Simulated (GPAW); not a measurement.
SnS2 (P6_3mc), treated twice.

Symmetry: P6_3mc, No. 186, hexagonal system. Conventional cell: a = 3.676 Å, b = 3.676 Å, c = 12.339 Å, α = 90.00°, β = 90.00°, γ = 120.00°. Nearest to Sn lie 6 S at 2.58 Å. S has 3 Sn at 2.58 Å nearest. Nearest to S lie 3 Sn at 2.58 Å. Farther neighbours and most contacts between anions are not listed.

```xyz
6
Lattice="3.6758 0.0000 0.0000 -1.8379 3.1834 0.0000 0.0000 0.0000 12.3389" Properties=species:S:1:pos:R:3 pbc="T T T"
Sn    0.0000    2.1223    7.7118
Sn    1.8379    1.0611    1.5424
S     1.8379    1.0611    9.1728
S     0.0000    2.1223    3.0034
S     0.0000    0.0000    0.0813
S     0.0000    0.0000    6.2508
```

The cell and positions are those that the Materials Project relaxed with its own functionals (PBE, PBE+U or r2SCAN), kept fixed. This is not the form that SnS2 usually takes at ambient conditions.

The first (GPAW, G0W0 on LDA, PAW, 3×3×1 mesh, 152 bands, screening to 60 eV, Godby-Needs plasmon pole) moved the gap on the mesh from 1.82 eV to 2.92 eV.

Q: What gap does the second give (GPAW, G0W0 on LDA, extrapolated in the cutoff, PAW, 3×3×1 mesh, screening to 100 eV, Godby-Needs plasmon pole)?

3.03 eV, that is +0.11 eV from the first. 

These stock PAW sets were not made for GW.

In the G0W0, extrapolated in the cutoff run levels were corrected at 2 k points alone, so a gap called «on the mesh» is the least over those, and an edge elsewhere would be missed.

Wall times in the study that this comes from, which may hold more runs than are used here (GPAW, LDA, SnS2, 6 atoms, cutoff 450 eV), on shared hosts:

| run | k-mesh | bands | screening cutoff | frequencies | hardware | wall time |
| --- | --- | --- | --- | --- | --- | --- |
| SCF | 6×6×2 | – | – | – | 4 MPI ranks of Arm Neoverse V2 | 13 s |
| states at fixed density | 3×3×1 | 337 | – | – | 3 MPI ranks of Arm Neoverse V2 | 31 s |
| G0W0 | 3×3×1 | 152 | 60 eV | plasmon pole | 4 MPI ranks of Arm Neoverse V2 | 12 s |
| G0W0 | 3×3×1 | – | 100 eV | plasmon pole | 4 MPI ranks of Arm Neoverse V2 | 68 s |

Each time is that of one step. Some steps read the files of earlier runs, which need not all be listed here.

[Paths, hosts, dates, memory and timing lines, banners, echoed tables and standing remarks are left out of the program output.]

[Logs are printed without paths, hosts, clocks, repeated set-up lines and the standing remarks that a program may print on its own settings, such as how far it seeks lower states.]

[Runs of the session that timed out or met a known fault of the program may be left out.]

[Hosts, paths, dates, database ids (printed as entryN), source tags and the programs' standing remarks are cut or masked in the printed files.]
